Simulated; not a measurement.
**ZnCl2 (model structure) sheet: optical absorption**

Aim: how much light one layer of ZnCl2 (model structure) absorbs, and at which energies. The structure is a model built here, which may or may not match a known phase.

Program: an electronic-structure code. Level of theory: DFT, PBE, plane-wave PAW, default files, scalar-relativistic, independent-particle optical response without local fields. Results are calculated unless marked as measured.

This is a report of a sequence of runs, with most program output left out.

## (1) Starting point

The cell holds 3 atoms: 1 Zn and 2 Cl. Cell: a = 3.638 Å, b = 3.638 Å, c = 29.221 Å, α = 90.0°, β = 90.0°, γ = 60.2°. All Cd replaced by Zn in a single layer of CdCl2. Vacuum lies along c. The height across the vacuum is the one that the program set for its solve, not the one typed.

As a file:

```cif
data_structure
_symmetry_space_group_name_H-M 'P 1'
_symmetry_Int_Tables_number 1
_cell_length_a 3.6384
_cell_length_b 3.6381
_cell_length_c 29.2209
_cell_angle_alpha 90.000
_cell_angle_beta 90.000
_cell_angle_gamma 60.219
_cell_volume 335.71
loop_
_atom_site_label
_atom_site_type_symbol
_atom_site_fract_x
_atom_site_fract_y
_atom_site_fract_z
_atom_site_occupancy
Zn1 Zn 0.66717 0.66549 0.32295 1
Cl2 Cl 0.00000 0.00000 0.36933 1
Cl3 Cl 0.33434 0.33099 0.27657 1
```

## (2) Relaxation

The structure was built or cut out here, so it is relaxed before any spectrum is computed.

This step: DFT, PBE, plane-wave PAW, default files, scalar-relativistic, relaxation.

Contents of input.yaml:

```yaml
crystal:
  lattice:
    - [3.63839515, 0.0, 0.0]
    - [1.80702624, 3.15763662, 0.0]
    - [0.0, 0.0, 18.87396684]
  atoms:
    - { symbol: Zn, position: [0.66717091, 0.66549302, 0.5] }
    - { symbol: Cl, position: [0.0, 0.0, 0.57180388] }
    - { symbol: Cl, position: [0.33434183, 0.33098603, 0.42819612] }
  periodic: [true, true, false]
kpoints:
  mp_grid: { grid: [7, 7, 1] }
scf:
  occupations: { method: fermi_dirac, width: 0.05 }
hamiltonian:
  xc: pbe
  pseudopotentials: { kind: paw }
output:
  forces: true
  stress: true
relax:
  f_tol: 0.02
  max_steps: 50
  cell: {}
```

Run with:

```
$ dft run input.yaml --threads 4 --pin off --max-ram 8192MiB --backend cpu --events-out ev --progress --plain --runs-dir out
```

It took 5.9 s on 4 threads of AMD EPYC 9R45, shared host; peak memory 0.72 GiB.

With the open boundary the program solves in a cell lengthened to 29.2 Å along the normal; volumes below are of that cell.

The steps of the relaxation:

```
step  energy less that of the first step (eV)  largest force component (eV/Å)  volume (Å³)
   1                                   0.0000                          0.0235       335.71
   2                                  -0.0040                          0.0380       331.75
   3                                   0.0035                          0.2611       326.59
   4                                  -0.0054                          0.0031       329.23
   5                                  -0.0056                          0.0016       328.17
  6*                                  -0.0051                          0.0016       328.17
```

Relaxation steps marked * repeat the geometry before them on a plane-wave basis chosen anew for their cell, so energy and pressure can jump there. Relaxation step 3 was tried and not accepted.

Forces are held to the 2 operations that the run works with; a distortion that breaks them can't arise in this run.

```
cell as run  before  after  change
      a (Å)   3.638  3.601  -1.0 %
      b (Å)   3.638  3.599  -1.1 %
      γ (°)   60.22  60.05  -0.3 %
```

The atoms that moved most (Å, along periodic axes as changes of fractional coordinates times the final cell, across vacuum about the mean position):

```
atom      dx      dy      dz  length
 Cl2  -0.002  -0.004   0.013   0.013
 Cl3   0.002   0.004  -0.013   0.013
```

Final coordinates:

```xyz
3
Lattice="3.6012 0.0047 0.0000 1.7926 3.1209 0.0000 0.0000 0.0000 29.2209" Properties=species:S:1:pos:R:3
Zn    3.5956    2.0800    9.4370
Cl   -0.0021   -0.0036   10.8048
Cl    1.7995    1.0382    8.0692
```

The relaxation ends with a largest force component of 0.0016 eV/Å.

## (3) Ground state and bands

The self-consistent density comes first; it also tells whether there is a gap, which decides the occupations and the need for a Drude term.

This step: DFT, PBE, plane-wave PAW, default files, scalar-relativistic, ground state.

The cell differs from the one that the last finished run ended in (c 29.221 → 17.740 Å).

Contents of input.yaml:

```yaml
crystal:
  lattice:
    - [3.6012016533, 0.0046545764, 0.0]
    - [1.7925934582, 3.1208632398, 0.0]
    - [0.0, 0.0, 17.74]
  atoms:
    - { symbol: Zn, position: [0.6671709133, 0.6654930167, 0.5] }
    - { symbol: Cl, position: [-6.1827e-06, -0.0011639542, 0.5771039096] }
    - { symbol: Cl, position: [0.3343480093, 0.3321499875, 0.4228960904] }
kpoints:
  mp_grid: { grid: [7, 7, 1] }
  band_path:
    path:
      - [0.0, 0.0, 0.0]
      - [0.0, -0.5, 0.0]
      - [-0.3337112, -0.66668627, 0.0]
      - [-0.5, -0.5, 0.0]
      - [-0.6662888, -0.33331373, 0.0]
      - [-0.5, 0.0, 0.0]
      - [0.0, 0.0, 0.0]
    npoints: 10
scf:
  occupations: { method: fermi_dirac, width: 0.05 }
  n_extra_bands: 7
hamiltonian:
  xc: pbe
  pseudopotentials: { kind: paw }
output:
  forces: true
  stress: true
  populations: true
  write_bands: true
  write_density: true
  write_potential: true
  elf: true
  volumetric_format: npy
```

It took 1.2 s on 4 threads; peak memory 0.58 GiB.

This step gave:

```
free energy                  : -5481.2874 eV
Fermi energy                 : -2.095 eV
gap by band count            : 4.467 eV
electrons                    : 26
symmetry operations          : 2
gap on the k-mesh            : 4.467 eV
gap on the path              : 4.467 eV
least direct gap on the path : 4.477 eV
```

There is a gap, 4.47 eV on the path, so no carriers' term is needed.

Electronic bands along the path, in eV, zero at the Fermi level; v1 is the highest filled band, c1 the lowest empty one:

```
  point     v4     v3     v2     v1    c1    c2    c3    c4
      Γ  -2.71  -2.71  -2.31  -2.30  2.17  4.24  5.31  5.36
halfway  -3.37  -3.32  -2.74  -2.32  2.98  5.04  6.03  6.23
      Y  -3.85  -3.73  -2.56  -2.40  2.37  5.13  6.81  7.12
halfway  -4.31  -3.86  -2.70  -2.54  2.82  5.93  6.90  7.42
      H  -4.70  -4.35  -2.69  -2.68  3.11  6.64  6.65  8.02
halfway  -4.31  -3.86  -2.70  -2.54  2.81  5.93  6.89  7.43
      C  -3.85  -3.74  -2.56  -2.40  2.37  5.13  6.81  7.12
halfway  -4.31  -3.86  -2.70  -2.54  2.81  5.93  6.89  7.43
     H1  -4.70  -4.35  -2.69  -2.68  3.11  6.64  6.65  8.02
halfway  -4.31  -3.85  -2.70  -2.55  2.82  5.93  6.90  7.42
      X  -3.84  -3.73  -2.56  -2.39  2.38  5.14  6.82  7.11
halfway  -3.37  -3.32  -2.74  -2.32  2.98  5.04  6.03  6.23
      Γ  -2.71  -2.71  -2.31  -2.30  2.17  4.24  5.31  5.36
```

Electrostatic potential energy in the ca plane at fractional y = 0.332, with atoms of Cl within 0.2 Å of it. With pseudopotentials it is smooth inside the atoms' cores, unlike the true potential.

Ten even steps from '0' (-21 eV) to '9' (4 eV), each cell a mean:
```
99999999999999999998766777799999999999999999
99999999999999999998766677789999999999999999
99999999999999999887777788899999999999999999
99999999999999998411578889999999999999999999
99999999999999996000178999999999999999999999
99999999999999995000168999999999999999999999
99999999999999997300478899999999999999999999
99999999999999999866777888899999999999999999
```
Atoms in or near the plane, at fractional coordinates: Cl at (0.42, 0.33).

ELF in the ca plane at fractional y = 0.332, with atoms of Cl within 0.2 Å of it. It is the smooth field of the valence electrons, not physical close to the nuclei.

Ten even steps from '0' (0.00) to '9' (0.88), each cell a mean:
```
00000000000000000122111268875200000000000000
00000000000000000011111268875200000000000000
00000000000000024676411257653100000000000000
00000000000001368999851012210000000000000000
00000000000001489967972000000000000000000000
00000000000001489956972000000000000000000000
00000000000001369999951011110000000000000000
00000000000000136788521145542000000000000000
```
Atoms in or near the plane, at fractional coordinates: Cl at (0.42, 0.33).

## (4) Spectrum

The spectrum is a sum over vertical transitions between filled and empty bands at the fixed density, so many empty bands are needed.

This step: DFT, PBE, plane-wave PAW, default files, scalar-relativistic, independent-particle optical response without local fields.

input.yaml, the sections that differ from step 3:

```yaml
kpoints:
  mp_grid: { grid: [7, 7, 1] }
scf:
  occupations: { method: fixed }
output:
  optics:
    e_range: [0, 15]
    de: 0.05
    sigma: 0.2
    nscf_kmesh: { grid: [18, 18, 1] }
    bands: { spectra_wanted_up_to: 15 }
# crystal, hamiltonian: as in step 3
```

Run time: 18 s. Hardware: 4 threads; peak memory 2.2 GiB.

This step gave:

| Quantity | Value |
| --- | --- |
| static polarisability along x | 1.439 Å |
| onset (0.5 % absorbance, or the direct gap if higher) | 4.700 eV |
| strongest absorbance peak | 7.599 eV |
| peak absorbance | 17.91 % |
| least direct gap on the mesh | 4.477 eV |
| bands summed | 47 |
| spectra valid up to | 19.98 eV |
| program's estimate of the k-sum error in Im epsilon | 0.65 % |
| electrons in the f-sum | 13.67 |

The absorbance of the free sheet, E ∥ x or y has structure finer than the step of the table below, so its rows give means over 0.25 eV, whole bins alone (the curve runs from 0 to 15 eV). Peaks (eV: height): 6.350: 13.6, 7.600: 17.9, 9.250: 12.7, 10.250: 15.0, 11.300: 13.4, 12.650: 9.74.

The absorbance of the free sheet, E ∥ x or y by photon energy; means over each step:

```
photon energy (eV)  absorbance of the free sheet, E ∥ x or y (%)
              4.00                                        9.7e-5
              4.25                                       0.00830
              4.50                                         0.117
              4.75                                         0.819
              5.00                                          2.40
              5.25                                          3.16
              5.50                                          3.54
              5.75                                          3.61
              6.00                                          5.09
              6.25                                          11.7
              6.50                                          11.9
              6.75                                          9.33
              7.00                                          8.57
              7.25                                          11.2
              7.50                                          16.7
              7.75                                          16.4
              8.00                                          11.6
              8.25                                          7.14
              8.50                                          6.82
              8.75                                          7.61
              9.00                                          9.39
              9.25                                          12.2
              9.50                                          10.7
              9.75                                          10.3
             10.00                                          12.6
             10.25                                          14.7
             10.50                                          13.0
             10.75                                          11.2
             11.00                                          11.0
             11.25                                          13.1
             11.50                                          12.0
             11.75                                          9.84
             12.00                                          7.96
             12.25                                          7.79
             12.50                                          9.28
             12.75                                          9.19
             13.00                                          7.62
             13.25                                          7.84
             13.50                                          8.16
             13.75                                          6.83
             14.00                                          5.46
             14.25                                          5.53
             14.50                                          6.32
             14.75                                          7.10
```

The Im polarisability per area, E ∥ x or y by photon energy; read off at these points:

```
photon energy (eV)  Im polarisability per area, E ∥ x or y (Å)
             4.000                                      8.4e-6
             4.250                                     0.00175
             4.500                                      0.0336
             4.750                                       0.246
             5.000                                       0.801
             5.250                                       0.980
             5.500                                        1.05
             5.750                                        1.03
             6.000                                        1.27
             6.250                                        3.56
             6.350                                        3.93
             6.500                                        3.28
             6.750                                        2.38
             7.000                                        2.07
             7.250                                        2.68
             7.500                                        4.38
             7.600                                        4.57
             7.750                                        4.07
             8.000                                        2.60
             8.250                                        1.41
             8.500                                        1.35
             8.750                                        1.48
             9.000                                        1.78
             9.250                                        2.47
             9.500                                        1.94
             9.750                                        1.84
            10.000                                        2.28
            10.200                                        2.73
            10.250                                        2.73
            10.500                                        2.24
            10.750                                        1.83
            11.000                                        1.72
            11.250                                        2.18
            11.500                                        1.86
            11.750                                        1.47
            12.000                                        1.12
            12.250                                        1.07
            12.500                                        1.30
            12.750                                        1.27
            13.000                                       0.977
            13.250                                        1.01
            13.500                                        1.05
            13.750                                       0.840
            14.000                                       0.639
            14.250                                       0.643
            14.500                                       0.729
            14.750                                       0.828
            15.000                                       0.727
```

Table of Re polarisability per area, E ∥ x or y by photon energy:

```
photon energy (eV)  Re polarisability per area, E ∥ x or y (Å)
               0.0                                        1.44
               0.5                                        1.44
               1.0                                        1.46
               1.5                                        1.49
               2.0                                        1.54
               2.5                                        1.60
               3.0                                        1.69
               3.5                                        1.82
               4.0                                        2.03
               4.5                                        2.43
               5.0                                        2.88
               5.5                                        2.68
               6.0                                        3.72
               6.5                                        1.37
               7.0                                        1.71
               7.5                                        1.67
               8.0                                       -1.20
               8.5                                       0.188
               9.0                                       0.858
               9.5                                     -0.0252
              10.0                                       0.524
              10.5                                      -0.669
              11.0                                      -0.344
              11.5                                       -1.06
              12.0                                      -0.995
              12.5                                      -0.646
              13.0                                      -0.875
              13.5                                      -0.866
              14.0                                      -0.840
              14.5                                      -0.613
              15.0                                      -0.875
```

## (5) Static response with local fields

Perturbation theory gives the static response with local fields and the functional's kernel, and it needs no empty bands.

This step: DFT, PBE, plane-wave PAW, default files, scalar-relativistic, static field response by perturbation theory with local fields.

input.yaml, the sections that differ from step 4:

```yaml
crystal:
  lattice:
    - [3.6012016533, 0.0046545764, 0.0]
    - [1.7925934582, 3.1208632398, 0.0]
    - [0.0, 0.0, 17.74]
  atoms:
    - { symbol: Zn, position: [0.6671709133, 0.6654930167, 0.5] }
    - { symbol: Cl, position: [-6.1827e-06, -0.0011639542, 0.5771039096] }
    - { symbol: Cl, position: [0.3343480093, 0.3321499875, 0.4228960904] }
  periodic: [true, true, false]
dielectric: {}
# kpoints, scf, hamiltonian: as in step 4
# output: removed
```

Wall time 14 s (4 threads); peak memory 1.2 GiB; 51 s of CPU time.

Numbers from this step:

| Quantity | Value |
| --- | --- |
| static polarisability along x | 1.298 Å |

Polarisability per area with local fields (Å):

```
1.30 0.00 0.00
0.00 1.30 0.00
0.00 0.00 0.32
```

Diagonal elements. Born, by row:

```
atom  Z*xx (e)  Z*yy (e)  Z*zz (e)
 Zn1     2.684     2.683     0.485
 Cl2    -1.342    -1.342    -0.242
 Cl3    -1.342    -1.342    -0.242
```

The principal values of the polarisability per area with local fields are 0.32, 1.30 and 1.30 Å.

## (6) Summary of results

```
gap on the path                                                   : 4.47 eV
least direct gap on the path                                      : 4.48 eV
static polarisability along x                                     : 1.44 Å
onset (0.5 % absorbance, or the direct gap if higher)             : 4.70 eV
strongest absorbance peak                                         : 7.60 eV
peak absorbance                                                   : 17.9 %
static polarisability along x (static response with local fields) : 1.30 Å
```

**Reading.** At this level (PBE, independent particles) the ZnCl2 sheet has a static in-plane polarisability of 1.44 Å (1.30 Å with local fields) and absorbs 0.0 % of green light at normal incidence. The gap on the path, 4.47 eV, is indirect by a hair: the least direct gap lies 10 meV higher. In the base run the highest peak of the absorbance is 17.9 % of normally incident light, at 7.60 eV (E ∥ x, up to 15 eV). With local fields and the functional's kernel the static response is 1.30 against 1.44 for independent particles (-10 %). In the base spectrum excitons and phonon-assisted transitions are missing, and so are local fields; PBE gaps are as a rule too small, which pulls the onset down and the polarisability up. In the base run ε includes the program's bounded estimate of what the bands above those summed add. In the base run the cell is 17.7 Å high, and the in-plane polarisability is (ε − 1) times that height over 4π; a run in another cell uses its own height.

[Logs are printed without paths, hosts, clocks, repeated set-up lines and the standing remarks that a program may print on its own settings, such as how far it seeks lower states.]

[Hosts, paths, dates, database ids (printed as entryN), source tags and the programs' standing remarks are cut or masked in the printed files.]
